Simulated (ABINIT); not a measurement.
# Li3OBr (Pm-3m): G0W0 with and without spin-orbit coupling

Aim: spinor G0W0 for Li3OBr (Pm-3m) beside the scalar-relativistic result.

Program: ABINIT 10.8.3. Level of theory: PBEsol and many-body steps on it, plane waves. Results are calculated unless marked as measured.

Most raw output is cut from this account.

**1. The starting structure**

It takes space group Pm-3m (No. 221, cubic). Conventional cell: a = 3.949 Å, b = 3.949 Å, c = 3.949 Å, α = 90.00°, β = 90.00°, γ = 90.00°. Li has 2 O at 1.97 Å and 8 Li at 2.79 Å and 4 Br at 2.79 Å nearest. Nearest to Br lie 12 Li at 2.79 Å. Nearest to O lie 6 Li at 1.97 Å. Farther neighbours and most contacts between anions are not listed.

Structure file:

```cif
data_structure
_symmetry_space_group_name_H-M 'P 1'
_symmetry_Int_Tables_number 1
_cell_length_a 3.9486
_cell_length_b 3.9486
_cell_length_c 3.9486
_cell_angle_alpha 90.000
_cell_angle_beta 90.000
_cell_angle_gamma 90.000
_cell_volume 61.57
loop_
_atom_site_label
_atom_site_type_symbol
_atom_site_fract_x
_atom_site_fract_y
_atom_site_fract_z
_atom_site_occupancy
Li1 Li 0.50000 0.00000 0.00000 1
Li2 Li 0.00000 0.00000 0.50000 1
Li3 Li 0.00000 0.50000 0.00000 1
Br4 Br 0.50000 0.50000 0.50000 1
O5 O 0.00000 0.00000 0.00000 1
```

The cell and positions are those that the Materials Project relaxed with its own functionals (PBE, PBE+U or r2SCAN), kept fixed.

**2. Empty states on the mesh, 2×2×2 mesh, 45 bands**

This step: ABINIT 10.8.3; DFT, PBEsol, plane waves, norm-conserving pseudopotentials.

The sums over transitions need many empty states on a uniform mesh; this step solves for them.

run.abi

```
acell 3*1.0 Angstrom
rprim 
  3.948643000000 0.000000000000 0.000000000000
  0.000000000000 3.948643000000 0.000000000000
  0.000000000000 0.000000000000 3.948643000000
ntypat 3
znucl 3 35 8
natom 5
typat 1 1 1 2 3
xred 
  0.500000000000 0.000000000000 0.000000000000
  0.000000000000 0.000000000000 0.500000000000
  0.000000000000 0.500000000000 0.000000000000
  0.500000000000 0.500000000000 0.500000000000
  0.000000000000 0.000000000000 0.000000000000
pp_dirpath "pseudos"
pseudos "Li.upf, Br.upf, O.upf"
ecut 36
ngkpt 2 2 2
nshiftk 1
shiftk 0 0 0
kptopt 1
chksymbreak 0
iscf -2
irdden 1
istwfk *1
nband 45
nbdbuf 4
tolwfr 1e-09
nstep 60
prtvol 0
indata_prefix "in"
outdata_prefix "out"
tmpdata_prefix "tmp"
```

Run with:

```console
$ OMP_NUM_THREADS=1 mpirun -n 4 abinit run.abi > log
```

Run time: 6.9 s. Hardware: 4 MPI ranks of AMD EPYC 9R14 (Zen 4), shared host; peak memory 0.32 GiB.

Numbers from this step:

```
gap                                                           : 4.314 eV
k of the valence top                                          : 0.5, 0.5, 0
k of the conduction bottom                                    : 0.5, 0.5, 0
least direct gap                                              : 4.314 eV
k points computed                                             : 4
lowest point of the top converged band, above the valence top : 30.49 eV
```

On this mesh the gap is 4.314 eV.

The density comes from a self-consistent run that is not shown.

**3. Screening, 2×2×2 mesh, 41 bands, screening to 98 eV**

The RPA dielectric matrix is built and inverted for each q.

This step: RPA screening on PBEsol, plane waves, norm-conserving pseudopotentials.

Changes to run.abi since step 2:

```diff
@@ -23,10 +23,11 @@
 chksymbreak 0
-iscf -2
-irdden 1
 istwfk *1
-nband 45
-nbdbuf 4
-tolwfr 1e-09
-nstep 60
-prtvol 0
+occopt 1
+irdwfk 1
+optdriver 3
+nband 41
+ecuteps 3.6
+inclvkb 0
+awtr 1
+symchi 1
 indata_prefix "in"
```

Elapsed: 3 s, on 4 MPI ranks; peak memory 0.12 GiB.

This step gave:

| Quantity | Value |
| --- | --- |
| ε∞ with local fields, on this mesh, along the program's q direction | 4.690 |
| the same without local fields | 5.233 |
| plasma frequency | 22.20 eV |
| plane waves in the screening matrix | 147 |

Local fields lower ε∞ by 10 %. On a Γ-centred mesh this coarse the value itself is usually too large, while a short band sum pulls it down.

**4. Scalar-relativistic**

The self-energy is evaluated for the states that the input lists, and the levels follow from it, in one-shot runs by the linearised quasiparticle equation.

This step: G0W0 on PBEsol, plane waves, norm-conserving pseudopotentials.

Changes to run.abi since step 3:

```diff
@@ -26,8 +26,17 @@
 irdwfk 1
-optdriver 3
+optdriver 4
 nband 41
+gwcalctyp 0
+ecutsigx 36
+symsigma 1
+nkptgw 2
+kptgw 
+  0.5000000000 0.5000000000 0.0000000000
+  0.0000000000 0.0000000000 0.0000000000
+bdgw 
+  10 13
+  9 14
 ecuteps 3.6
-inclvkb 0
-awtr 1
-symchi 1
+irdscr 1
+ppmodel 1
 indata_prefix "in"
```

The job ended after 3.6 s (4 MPI ranks; peak memory 0.58 GiB).

Numbers from this step:

```yaml
g0w0_gap_on_the_points_computed: 5.86 eV
starting_gap_on_the_mesh: 4.314 eV
k_of_the_valence_top: 0.5, 0.5, 0
k_of_the_conduction_bottom: 0.5, 0.5, 0
z_at_the_valence_top: 0.773
z_at_the_conduction_bottom: 0.839
least_direct_g0w0_gap_on_the_computed_points: 5.86 eV
```

The gap on the mesh goes from 4.31 eV to 5.86 eV, a correction of +1.55 eV.

**5. Empty states on the mesh, 2×2×2 mesh, 90 bands**

This step: DFT, PBEsol with spin-orbit coupling, plane waves, norm-conserving pseudopotentials.

Changes to run.abi since step 4:

```diff
@@ -18,2 +18,3 @@
 ecut 36
+nspinor 2
 ngkpt 2 2 2
@@ -23,20 +24,10 @@
 chksymbreak 0
+iscf -2
+irdden 1
 istwfk *1
-occopt 1
-irdwfk 1
-optdriver 4
-nband 41
-gwcalctyp 0
-ecutsigx 36
-symsigma 1
-nkptgw 2
-kptgw 
-  0.5000000000 0.5000000000 0.0000000000
-  0.0000000000 0.0000000000 0.0000000000
-bdgw 
-  10 13
-  9 14
-ecuteps 3.6
-irdscr 1
-ppmodel 1
+nband 90
+nbdbuf 8
+tolwfr 1e-09
+nstep 60
+prtvol 0
 indata_prefix "in"
```

It took 42 s on 4 MPI ranks; peak memory 0.4 GiB; 2.8 min of CPU time.

Numbers from this step:

```
gap                                                           : 4.290 eV
k of the valence top                                          : 0.5, 0.5, 0
k of the conduction bottom                                    : 0.5, 0.5, 0
least direct gap                                              : 4.290 eV
k points computed                                             : 4
lowest point of the top converged band, above the valence top : 30.48 eV
```

On this mesh the gap is 4.290 eV.

The density comes from a self-consistent run that is not shown, made with spin-orbit coupling and fully relativistic files.

**6. Screening, 2×2×2 mesh, 82 bands, screening to 98 eV**

This step: RPA screening on PBEsol with spin-orbit coupling, plane waves, norm-conserving pseudopotentials.

Changes to run.abi since step 5:

```diff
@@ -24,10 +24,11 @@
 chksymbreak 0
-iscf -2
-irdden 1
 istwfk *1
-nband 90
-nbdbuf 8
-tolwfr 1e-09
-nstep 60
-prtvol 0
+occopt 1
+irdwfk 1
+optdriver 3
+nband 82
+ecuteps 3.6
+inclvkb 0
+awtr 1
+symchi 1
 indata_prefix "in"
```

The job ended after 6.5 s (4 MPI ranks; peak memory 0.78 GiB).

Numbers from this step:

| Property | Result |
| --- | --- |
| ε∞ with local fields, on this mesh, along the program's q direction | 4.698 |
| the same without local fields | 5.242 |
| plasma frequency | 22.20 eV |
| plane waves in the screening matrix | 147 |

**7. With spin-orbit coupling**

This step: G0W0 on PBEsol with spin-orbit coupling, plane waves, norm-conserving pseudopotentials.

Changes to run.abi since step 6:

```diff
@@ -27,8 +27,17 @@
 irdwfk 1
-optdriver 3
+optdriver 4
 nband 82
+gwcalctyp 0
+ecutsigx 36
+symsigma 0
+nkptgw 2
+kptgw 
+  0.5000000000 0.5000000000 0.0000000000
+  0.0000000000 0.0000000000 0.0000000000
+bdgw 
+  19 26
+  19 28
 ecuteps 3.6
-inclvkb 0
-awtr 1
-symchi 1
+irdscr 1
+ppmodel 1
 indata_prefix "in"
```

Elapsed: 11 s, on 4 MPI ranks; peak memory 0.98 GiB; 45 s of CPU time.

This step gave:

- G0W0 gap on the points computed: 5.827 eV
- starting gap on the mesh: 4.290 eV
- k of the valence top: 0.5, 0.5, 0
- k of the conduction bottom: 0.5, 0.5, 0
- Z at the valence top: 0.773
- Z at the conduction bottom: 0.839
- least direct G0W0 gap on the computed points: 5.827 eV

Against G0W0 in ABINIT (2×2×2 mesh, 41 bands, screening to 98 eV, Godby-Needs plasmon pole), the gap moves by −0.033 eV.

**8. The runs together**

Times are wall times on 4 MPI ranks of AMD EPYC 9R14 (Zen 4), shared host, good to a factor of about two. A run's time includes the screening step that it read.

```csv
run,mesh,bands,screening cutoff (eV),DFT gap (eV),gap on the mesh (eV),direct (eV),ε∞ used,time
scalar-relativistic,2×2×2,41,98,4.314,5.860,5.860,4.69,6.6 s
with spin-orbit coupling,2×2×2,82,98,4.290,5.827,5.827,4.70,18 s
```

**9. Results**

* scalar-relativistic: 5.860 eV
* with spin-orbit coupling: 5.827 eV
* known limits: not at the basis limit; screening head approximate; no spin-orbit coupling in some runs; coarse k mesh

**Reading.** With spin-orbit coupling: −0.033 eV against scalar-relativistic, −0.024 eV of it in the start. Bands and cutoff are finite, so the gap is not at the basis limit. The miss can reach some tenths of an eV and take either sign; the mesh is an error of its own. In the G0W0 runs levels were corrected at 2 k points alone, so a gap called «on the mesh» is the least over those, and an edge elsewhere would be missed. The 2×2×2 mesh is coarse for this cell, which bears on the long-range parts of exchange and screening. The long-wavelength limit of the screening leaves out the non-local commutator, which shifts ε∞.

[Paths, hosts, dates, memory and timing lines, banners, echoed tables and standing remarks are left out of the program output.]

[Logs are printed without paths, hosts, clocks, repeated set-up lines and the standing remarks that a program may print on its own settings, such as how far it seeks lower states.]

[Runs of the session that timed out or met a known fault of the program may be left out.]

[Hosts, paths, dates, database ids (printed as entryN), source tags and the programs' standing remarks are cut or masked in the printed files.]

[G0W0 gaps are taken among the corrected bands and points alone; a level outside them can change the order at an edge.]

[Where the unnamed code stands beside ABINIT at settings called matched, ABINIT's density can come from a denser mesh and the files from another edition; pairs whose starting gaps differed by over 0.03 eV were left out, so agreement reads better than it is.]
